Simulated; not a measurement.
# Cd_Al (−1) in a 72-atom cell of AlN (P6_3mc), part 2 of 2

One charge state (−1) of a substitutional impurity in AlN (P6_3mc), run in a cell of 72 host atoms with 1 Al taken out and 1 Cd put in.

Plane-wave PAW DFT, r2SCAN; relaxation and single points of a defect supercell at fixed charge in a uniform background.

So far: The starting structure; Relaxing the atoms, r2SCAN.

## Step 3: Single point on the relaxed structure

Level of this step: plane-wave PAW DFT, r2SCAN; single point of a charged defect supercell on the structure relaxed with r2SCAN; PAW set soft_1.

Defect states can disperse in a cell of this size, so the energy is taken again at a 2×2×2 shifted mesh, on the relaxed structure. This run also reports how far each state near the gap is spread.

The sampling is now a 2×2×2 shifted mesh.

Contents of qm1.point/input.yaml:

```yaml
crystal:
  checkpoint: "../qm1.relax.run"
  host: checkpoint
total_charge: -1
basis:
  ecutwfc: 500
  xc_grid: 2
hamiltonian:
  xc: r2scan
  pseudopotentials: { kind: paw, paw: { folder: soft_1 } }
kpoints:
  mp_grid: { grid: [2, 2, 2], shift: [0.5, 0.5, 0.5] }
scf:
  occupations: { method: fermi_dirac, width: 0.01 }
  max_iter: 100
output:
  forces: true
  eigenvalues: true
  charged_corrections:
    epsilon: [4.49, 4.49, 4.72]
    static_epsilon: [8.15, 8.15, 9.65]
    defect_position: [0.444444, 0.555556, 0.499602]
  eigenstates: { localisation: true }
  populations: true
  band_densities: [{ bands: [v1, v1] }, { bands: [c1, c1] }]
  write_density: true
  write_potential: true
  volumetric_format: npy
checkpoint:
  read: "../qm1.relax.run"
  write: "../qm1.point.run"
  compress: false
  write_wavefunctions: false
  write_every: 100000
```

Run with:

```
dft run input.yaml --threads 4 --pin off --max-ram 7536MiB --backend cpu --events-out ev --progress --plain --runs-dir out
```

Numbers of over 12 decimals in the logs are rounded to 6 here.

Log:

```text
[...]
crystal.checkpoint: the structure is that of <dir>, a `relax` run, at its step 8: its result, under r2scan at a charge of -1 e; 72 atoms read, 0 with a starting moment; crystal.structure_sha256 for this input is
[...]
Crystal: 72 atoms, lattice volume = 748.907 Å³
Basis set: ecut = 500 eV, 18913 PW (Γ), exchange–correlation on 144×144×150 points (8 copies of the dense FFT grid, shifted against one another)
Bands: 225, of which v1, the nominal top of the filled ones, is band 153 counted from 1 (152 counted from 0)
Symmetry: 1 space group operations
[...]
k-points: 4 of 8 (time reversal used)
[...]
Stability of the state it starts from, as read at its close in the unpolarized treatment: not read negative (Ritz values of 1 − χ₀K, real part plus size of imaginary part, from 1.0 to 1.7, by its mixing steps under no symmetry)
[...]
SCF iter   6: F=-41139.119320 eV  HF=-41139.119320 eV  |F-HF|=1.03e-8  |Δ(HF+E_count)|=   4.31e-7  Δρ=2.76e-6  dr2=3.90e-8  dr2_τ=4.26e-9  ethr=3.27e-11  ⟨swp⟩=11.2  Hψ=6241  notcnv=0
SCF 1 converged in 6 iterations: F = -41139.119320 eV  dr2 = 3.90e-8
[...]
SCF converged after 6 iterations
Free energy (F): -41139.119320 eV
[...]
Internal energy: -41139.119320 eV  (E = F + TS)
E sigma→0 (E₀):  -41139.119320 eV
Fermi energy:    10.175415 eV
[...]
--- Forces (eV/Å), atoms counted from 1 ---
  atom   1  Al     0.02307411    -0.01815966    -0.02660493
  atom   2  Al    -0.03710051     0.00483510    -0.02312957
  [... 6 atoms left out ...]
  atom   9  Al     0.01706586    -0.02005249    -0.00881536
  [... 1 atom left out ...]
  atom  11  N      0.00415850     0.04451615    -0.02819039
  [... 21 atoms left out ...]
  atom  33  Al     0.03208793    -0.01650834    -0.01920062
  atom  34  Cd     0.02491711    -0.01604728     0.01193389
  atom  35  N      0.07263324    -0.04257545     0.01403950
  atom  36  N     -0.04640544     0.02609120     0.02682268
  [... 3 atoms left out ...]
  atom  40  N     -0.04838478     0.03090376     0.07300136
  atom  41  Al     0.02726167    -0.00327268    -0.01087649
  atom  42  Al    -0.02224806     0.01583648    -0.02458405
  atom  43  N     -0.03629099    -0.02104774    -0.02724275
  [... 29 atoms left out ...]
  max |Σ_I F_I| component: 1.16e-2 eV/Å
[...]
F Makov-Payne    = n/a  (the rows are of the electrons' constant alone; dft place-levels tells what screens the charge)
[...]
--- Band table (eV) ---
[...]
[... further k-points left out ...]
--- Löwdin populations: 72 sites ---
  site symbol       q [e]
     0     Al      1.8721
     1     Al      1.8996
  [... 6 atoms left out ...]
     8     Al      1.8949
  [... 1 atom left out ...]
    10      N      6.1679
  [... 21 atoms left out ...]
    32     Al      1.8945
    33     Cd     18.4480
    34      N      6.1687
    35      N      6.0729
  [... 3 atoms left out ...]
    39      N      6.1553
    40     Al      1.8948
    41     Al      1.9010
    42      N      6.1680
  [... 29 atoms left out ...]
  spilling = 0.008495 (of n_electrons = 306.000000)
--- Band densities, each state counted as filled ---
  window                                       electrons  max residual (eV)  cut levels
  bands: [v1, v1]                               2.000000            6.2e-10           0
  bands: [c1, c1]                               2.000000             1.1e-4           0
```

Wall time 96 s (4 threads of Arm Neoverse V1, shared host); peak memory 4.1 GiB.

Reading the cycles: dr2 is the Hartree energy of the density residual (eV), the measure of convergence; HF is the Harris–Foulkes estimate of the energy, which meets the free energy F at convergence.

Under r2SCAN at a 2×2×2 shifted mesh the largest force component on this structure is 0.08 eV/Å.

States next to the filling edge at the first k-point, on the run's own zero (eigenstates.tsv). The participation number counts the atoms that a state is spread over, of 72; bands count from 0.

```csv
spin,band,energy (eV),occupation,participation,largest share on,share
both,147,6.792,2.00,36.6,N35,0.07
both,148,6.806,2.00,37.4,N43,0.08
both,149,6.864,2.00,39.3,N11,0.07
both,150,7.265,2.00,8.9,N11,0.22
both,151,7.593,2.00,7.8,N40,0.30
both,152,7.645,2.00,6.8,N35,0.32
both,153,13.039,0.00,45.2,Cd34,0.08
both,154,13.130,0.00,67.7,Al61,0.02
both,155,13.201,0.00,64.0,Al53,0.02
both,156,13.375,0.00,62.4,Al22,0.03
both,157,13.460,0.00,64.3,Al57,0.03
```

Under r2SCAN at the first k-point of a 2×2×2 shifted mesh, the highest filled state is spread over 7 of 72 atoms, and the lowest empty one, 5.39 eV above it, is spread over 45 of 72 atoms.

Valence electrons by atom (Löwdin), nearest atoms first, with the excess over far atoms of the same element, which can also hold differences between inequivalent host sites (the log counts sites from 0):

```csv
atom,distance from the centre (Å),electrons,excess
Cd34,0.04,18.448,-
N35,2.13,6.169,0.090
N43,2.14,6.168,0.089
N11,2.14,6.168,0.089
N40,2.21,6.155,0.076
N36,3.09,6.073,-0.006
Al41,3.10,1.895,0.025
Al9,3.10,1.895,0.025
```

Smooth density of the highest filled band in the ac plane at fractional y = 0.556, through the centre, with atoms of Al and N and Cd within 0.45 Å of it.

Values in Å⁻³, 13 rows by 16 columns, each cell a mean:
```
0.00 0.00 0.00 0.00 0.00 0.00 0.00 0.00 0.00 0.00 0.00 0.00 0.00 0.00 0.00 0.00
0.00 0.00 0.00 0.00 0.00 0.00 0.00 0.00 0.00 0.00 0.00 0.00 0.00 0.00 0.00 0.00
0.00 0.00 0.00 0.00 0.00 0.00 0.01 0.01 0.00 0.00 0.00 0.00 0.00 0.00 0.00 0.00
0.00 0.00 0.00 0.00 0.00 0.00 0.02 0.03 0.01 0.00 0.00 0.00 0.00 0.00 0.00 0.00
0.00 0.00 0.00 0.00 0.00 0.00 0.00 0.01 0.00 0.00 0.00 0.00 0.00 0.00 0.00 0.00
0.00 0.00 0.00 0.00 0.00 0.01 0.02 0.02 0.02 0.01 0.00 0.00 0.00 0.00 0.00 0.00
0.00 0.00 0.00 0.01 0.02 0.02 0.08 0.11 0.04 0.02 0.01 0.00 0.00 0.00 0.00 0.00
0.00 0.00 0.00 0.01 0.02 0.01 0.01 0.00 0.01 0.02 0.01 0.00 0.00 0.00 0.00 0.00
0.00 0.00 0.00 0.00 0.00 0.00 0.00 0.00 0.00 0.00 0.00 0.00 0.00 0.00 0.00 0.00
0.00 0.00 0.00 0.00 0.00 0.00 0.00 0.00 0.00 0.00 0.00 0.00 0.00 0.00 0.00 0.00
0.00 0.00 0.00 0.00 0.00 0.00 0.01 0.01 0.01 0.00 0.00 0.00 0.01 0.00 0.00 0.00
0.00 0.00 0.00 0.00 0.00 0.00 0.00 0.00 0.00 0.00 0.00 0.00 0.00 0.00 0.00 0.00
0.00 0.00 0.00 0.00 0.00 0.00 0.00 0.00 0.00 0.00 0.00 0.00 0.00 0.00 0.00 0.00
```
Columns run along a (9.3 Å), rows up along c (10.0 Å). Atoms in or near the plane, at fractional coordinates: Al at (0.11, 0.50), N at (0.11, 0.19), Al at (0.11, 0.00), N at (0.11, 0.69), Cd at (0.44, 0.50), N at (0.44, 0.19), Al at (0.44, 0.00), N at (0.44, 0.72), Al at (0.78, 0.50), N at (0.78, 0.19), Al at (0.78, 0.00), N at (0.78, 0.69).

Smooth density of the lowest empty band in the ac plane at fractional y = 0.556, through the centre, with atoms of Al and N and Cd within 0.45 Å of it.

Ten steps, logarithmic in the rise over the least value, from '_' (0.00 Å⁻³) to '@' (0.12 Å⁻³), each cell a mean:
```
____________________........__________________....__
__..::::..________..--==----..________........______
::::::::::..____..--======--::..____....::::::......
----::::....::::----========--::..........::::------
--::..____..::----------------::::..______..--======
--::::--::__::::::..::::::::..::::..__::::..::======
::==****++....::..::##@@%%**....::..::++++==::------
..==****++..::--::::##@@@@**..::--::::++**++::..::::
__::====--..--====::--++==::--====--..--==--....::::
..__......--==++++++==::--==++++++==--....____..::::
::..__..::====++++++==----++**++++==--::____..::::::
....____::----========##**--====----::..____........
________....____::::::++==::::..____________________
____......________::==++++--..________....__________
__........________..--====--..______........________
....................::::::::..............______....
..________..........______......::....________......
____::::..........__..::..____......__..::::____....
__--++++==..__..____--++==::________::==++==::______
__--++++==..________--====::________::++++==::______
__..----::____..____..::::..________..----::..__....
....________..........________....________......::::
::..____..........::..____............____..::::::::
::..______..........________________________..::....
```
Columns run along a (9.3 Å), rows up along c (10.0 Å). Atoms in or near the plane, at fractional coordinates: Al at (0.11, 0.50), N at (0.11, 0.19), Al at (0.11, 0.00), N at (0.11, 0.69), Cd at (0.44, 0.50), N at (0.44, 0.19), Al at (0.44, 0.00), N at (0.44, 0.72), Al at (0.78, 0.50), N at (0.78, 0.19), Al at (0.78, 0.00), N at (0.78, 0.69).

Electrostatic potential energy in the ac plane at fractional y = 0.556, through the centre, with atoms of Al and N and Cd within 0.45 Å of it. With pseudopotentials it is smooth inside the atoms' cores, unlike the true potential.

Values in eV, 13 rows by 16 columns, each cell a mean:
```
  1  -1  -2   3   9   5  -2   1  -2   8   8  -2   1  -3   6   9
  9   6   7   9  10  10   7   6   9  10  10   8   6   8  10  10
  8   9   9   7   2   6   4  -1   7   3   3   9   9   9   5   2
  3 -23 -21   4   1   5 -19 -32  -4   3   3  -4 -27 -11   4   0
  7 -15 -13   8  10  10   3  -3   8  10  10   1 -19  -5   9   9
  3  -2  -2   5  10   5 -10 -14  -3   9   9   0  -1  -1   7  10
 -2   7   5   0  10   0 -19 -24 -11   8   8  -3  10   0   4   9
  6  -1   0   8  11   9  -2  -5   4  11  10   4  -1   1   9  10
  9  10  10  10   8   9  11  11  10   8   9  10  10  10   8   7
  6  -3  -1   5  -1   4   2  -4   6   1   1   5  -5   2   3  -1
  3 -30 -26   5   5   7 -19 -32  -3   6   6  -5 -33 -17   7   6
  8  -4  -2   9  10  10   2  -4   6  10  10   5  -6   2  10  10
 -2   4   2   0   9   4  -1   4  -3   8   7  -3   6  -2   4   9
```
Columns run along a (9.3 Å; values clipped at the 3rd and 97th percentile), rows up along c (10.0 Å). Atoms in or near the plane, at fractional coordinates: Al at (0.11, 0.50), N at (0.11, 0.19), Al at (0.11, 0.00), N at (0.11, 0.69), Cd at (0.44, 0.50), N at (0.44, 0.19), Al at (0.44, 0.00), N at (0.44, 0.72), Al at (0.78, 0.50), N at (0.78, 0.19), Al at (0.78, 0.00), N at (0.78, 0.69).

From the caveats of place-levels on the r2SCAN run of this state at a 2×2×2 shifted mesh, each cut to its opening words:

- charge −1: it parts from the run at its places by a charge that spreads by about 1.6 Å along one vector (1.4 Å or more is wide), by its potential at epsilon [4.49, 4.49, [...]

## Step 4: Outcome

```yaml
charge: −1
total_moment: none, the run has no spin polarisation
energy_gained_in_the_first_finished_relaxation_of_this_state_as_set_up: 5.93 eV, from the randomly displaced start
largest_displacement_from_the_ideal_sites: 0.31 Å
neighbours_of_cd34: N 2.15, N 2.15, N 2.15, N 2.17, Al 3.09, Al 3.09, Al 3.10, Al 3.11, Al 3.11, Al 3.12, Al 3.12, Al 3.13, Al 3.13, N 3.13 Å
move_of_cd34_off_its_site: 0.04 Å
highest_filled_state_at_the_first_k_point: spread over 7 of 72 atoms
lowest_empty_state_at_the_first_k_point: 5.39 eV above it, spread over 45 of 72 atoms
```

At charge −1 the cell relaxes by 5.93 eV from its start (a figure that depends in part on that start) in its first finished relaxation; after the last one (r2SCAN) atoms stand up to 0.31 Å from the ideal sites; at the first k-point the highest filled state is spread over 7 of 72 atoms and the lowest empty one lies 5.39 eV above it. place-levels (r2SCAN) holds charge −1 at 0 μB, and puts (0/−1) at 0.68 eV above the valence top, with a gap of 4.88 eV. The energy fell by 5.925 eV from the randomly displaced start; against the sites as typed, N40 ends farthest off, by 0.31 Å, once the mean shift is taken out. Against a neutral run at the same places, place-levels reads the difference in charge as wide (1.58 Å where it is widest against the cell, wide from 1.40 Å); the carrier so read can be that of either run. Keep in mind: r2SCAN makes the gap too small and tends to spread out bound carriers; spin–orbit coupling, which can matter with heavy atoms, is left out.

[Logs are printed without paths, hosts, clocks, repeated set-up lines and the standing remarks that a program may print on its own settings, such as how far it seeks lower states.]

[Hosts, paths, dates, database ids (printed as entryN), source tags and the programs' standing remarks are cut or masked in the printed files.]

[A defect's name tells the site on which it was built; relaxed atoms can leave that site.]

[For some hosts the program warned that the k-mesh of the response run may be too coarse for force constants and the static dielectric constant; such warnings are not shown here.]
